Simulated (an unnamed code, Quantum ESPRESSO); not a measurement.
## KMgH3 (Pm-3m): what goes wrong in a phonon run

Wanted: the program's answer to mistakes in the inputs for KMgH3 (Pm-3m).

Main program and level: Quantum ESPRESSO 7.5; DFT LDA, scalar-relativistic, plane waves, GBRV ultrasoft pseudopotentials.

Report form: the programs' logs are mostly left out.

## (1) Set-up

The structure is cubic, space group Pm-3m (No. 221). Conventional cell: a = 3.906 Å, b = 3.906 Å, c = 3.906 Å, α = 90.00°, β = 90.00°, γ = 90.00°. K has 12 H at 2.76 Å nearest. Mg has 6 H at 1.95 Å nearest. H has 2 Mg at 1.95 Å and 8 H at 2.76 Å and 4 K at 2.76 Å nearest. Farther neighbours are not listed.

Coordinates:

```cif
data_structure
_symmetry_space_group_name_H-M 'P 1'
_symmetry_Int_Tables_number 1
_cell_length_a 3.9060
_cell_length_b 3.9060
_cell_length_c 3.9060
_cell_angle_alpha 90.000
_cell_angle_beta 90.000
_cell_angle_gamma 90.000
_cell_volume 59.59
loop_
_atom_site_label
_atom_site_type_symbol
_atom_site_fract_x
_atom_site_fract_y
_atom_site_fract_z
_atom_site_occupancy
K1 K 0.00000 0.00000 0.00000 1
Mg2 Mg 0.50000 0.50000 0.50000 1
H3 H 0.00000 0.50000 0.50000 1
H4 H 0.50000 0.00000 0.50000 1
H5 H 0.50000 0.50000 0.00000 1
```

## (2) Ground state

The response is built on this ground state, so it is converged far tighter than an energy would need. With a gap, occupations are fixed, which also allows the response to an electric field.

Contents of scf.in:

```
&CONTROL
  calculation = 'scf'
  prefix      = 'x'
  outdir      = './tmp'
  pseudo_dir  = './pseudo'
  tprnfor     = .true.
  tstress     = .true.
/
&SYSTEM
  ibrav       = 0
  nat         = 5
  ntyp        = 3
  ecutwfc     = 45.0
  ecutrho     = 270.0
  occupations = 'fixed'
  nbnd        = 13
/
&ELECTRONS
  conv_thr         = 1.0d-12
  mixing_beta      = 0.7
  electron_maxstep = 100
/
ATOMIC_SPECIES
 K      39.0983  K.upf
 Mg     24.3050  Mg.upf
 H       1.0080  H.upf
CELL_PARAMETERS angstrom
     3.905987419    0.000000000    0.000000000
     0.000000000    3.905987419    0.000000000
     0.000000000    0.000000000    3.905987419
ATOMIC_POSITIONS crystal
 K      0.000000000   0.000000000   0.000000000
 Mg     0.500000000   0.500000000   0.500000000
 H      0.000000000   0.500000000   0.500000000
 H      0.500000000   0.000000000   0.500000000
 H      0.500000000   0.500000000   0.000000000
K_POINTS automatic
 6 6 6 0 0 0
```

Run with:

```
OMP_NUM_THREADS=1 mpirun -n 4 pw.x -nk 4 -in scf.in > scf.out
```

Wall time 4.7 s (4 MPI ranks of Arm Neoverse V2, shared host); 19 s of CPU time.

Numbers from this step:

```
volume per atom   : 11.92 Å³
pressure          : -0.003000 GPa
gap on the k-mesh : 2.357 eV
```

The cell stands at -0.0030 GPa, close enough for phonons.

## (3) Linear response on the mesh

Linear response treats each wavevector in the unit cell, with no supercell; the 2×2×2 mesh fixes the range of the force constants to be had.

Contents of ph.in:

```
phonons
&INPUTPH
  prefix = 'x'
  outdir = './tmp'
  fildyn = 'x.dyn'
  tr2_ph = 1.0d-18
  epsil  = .true.
  ldisp  = .true.
  nq1    = 2
  nq2    = 2
  nq3    = 2
/
```

Run with:

```
OMP_NUM_THREADS=1 mpirun -n 4 ph.x -nk 4 -in ph.in > ph.out
```

The job ended after 7.9 min (4 MPI ranks; 32 min of CPU time).

Numbers from this step:

```
miss of the charge sum rule                                        : 0.006390 e
largest acoustic frequency at the zone centre before the sum rule  : -12.41 cm⁻¹
highest optical zone-centre mode (no LO-TO term)                   : 1282 cm⁻¹
lowest optical zone-centre mode                                    : 197.7 cm⁻¹
mean high-frequency dielectric constant                            : 3.809
largest Born charge in size (third of the trace)                   : 1.832 e
lowest mode on the q mesh (acoustic ones at the zone centre apart) : 128.2 cm⁻¹
```

Frequencies (cm⁻¹) at each irreducible wavevector; negative means imaginary. Frequencies by wavevector:

| q (fractions) | star | mode 1 | mode 2 | mode 3 | mode 4 | mode 13 | mode 14 | mode 15 |
| --- | --- | --- | --- | --- | --- | --- | --- | --- |
| 0 0 0 | 1 | -12.41 | -12.41 | -12.41 | 197.7 | 1282 | 1282 | 1282 |
| 0 0 -0.5 | 3 | 131.4 | 131.4 | 163.8 | 183.4 | 1275 | 1275 | 1366 |
| 0 -0.5 -0.5 | 3 | 128.2 | 131.8 | 131.8 | 206.8 | 1106 | 1271 | 1428 |
| -0.5 -0.5 -0.5 | 1 | 149.7 | 149.7 | 149.7 | 310 | 1123 | 1123 | 1469 |

Born charge (rows field, columns displacement), before the sum rule (e), principal values of the symmetric part by kind of site:

```csv
atom,atoms with these values,low,middle,high,mean
K1,1,0.94,0.94,0.94,0.94
Mg2,1,1.83,1.83,1.83,1.83
H3,3,-1.18,-0.80,-0.80,-0.93
```

In full for H3:

```
-1.18  0.00  0.00
 0.00 -0.80  0.00
 0.00  0.00 -0.80
```

High-frequency dielectric tensor:

```
3.81 0.00 0.00
0.00 3.81 0.00
0.00 0.00 3.81
```

The acoustic modes at Γ come out as far as 12.4 cm⁻¹ from zero, where they should vanish, a sizeable error of basis and grid; the Born charges miss their sum rule by 0.0064 e, which is good.

## (4) Zone-centre response: a prefix that no ground state has

It starts from a fresh copy of the ground state of step 2.

Contents of ph.in:

```
phonons
&INPUTPH
  prefix = 'y'
  outdir = './tmp'
  fildyn = 'b.dyn'
  tr2_ph = 1.0d-18
  epsil  = .true.
/
0.000000000000 0.000000000000 0.000000000000
```

It took 0.5 s on 4 MPI ranks.

The program refused the input: “Error in routine read_xml_file (1): fatal error reading xml file”.

The fault: a prefix that no ground state has.

prefix and outdir have to be those of the pw.x run.

## (5) Linear response at Γ: too few response iterations

It starts from a fresh copy of the ground state of step 2.

Contents of ph.in:

```
phonons
&INPUTPH
  prefix   = 'x'
  outdir   = './tmp'
  fildyn   = 'b.dyn'
  tr2_ph   = 1.0d-18
  epsil    = .true.
  niter_ph = 3
/
0.000000000000 0.000000000000 0.000000000000
```

The job ended after 13 s (4 MPI ranks).

The run ended with an error.

The fault: too few response iterations.

The loop was cut before tr2_ph was met; niter_ph has to be raised, or the run recovered.

## (6) What came out

| Property | Result |
| --- | --- |
| A prefix that no ground state has (ph.x) | refused: Error in routine read_xml_file (1): fatal error reading xml file |
| Too few response iterations (ph.x) | stopped with an error |

**Reading.** An error message ends the chain for a prefix that no ground state has. With too few response iterations the run ends without a converged result.

[Host names and launcher messages were left out of these logs when they were recorded.]

[Logs are printed without paths, hosts, clocks, repeated set-up lines and the standing remarks that a program may print on its own settings, such as how far it seeks lower states.]

[Hosts, paths, dates, database ids (printed as entryN), source tags and the programs' standing remarks are cut or masked in the printed files.]
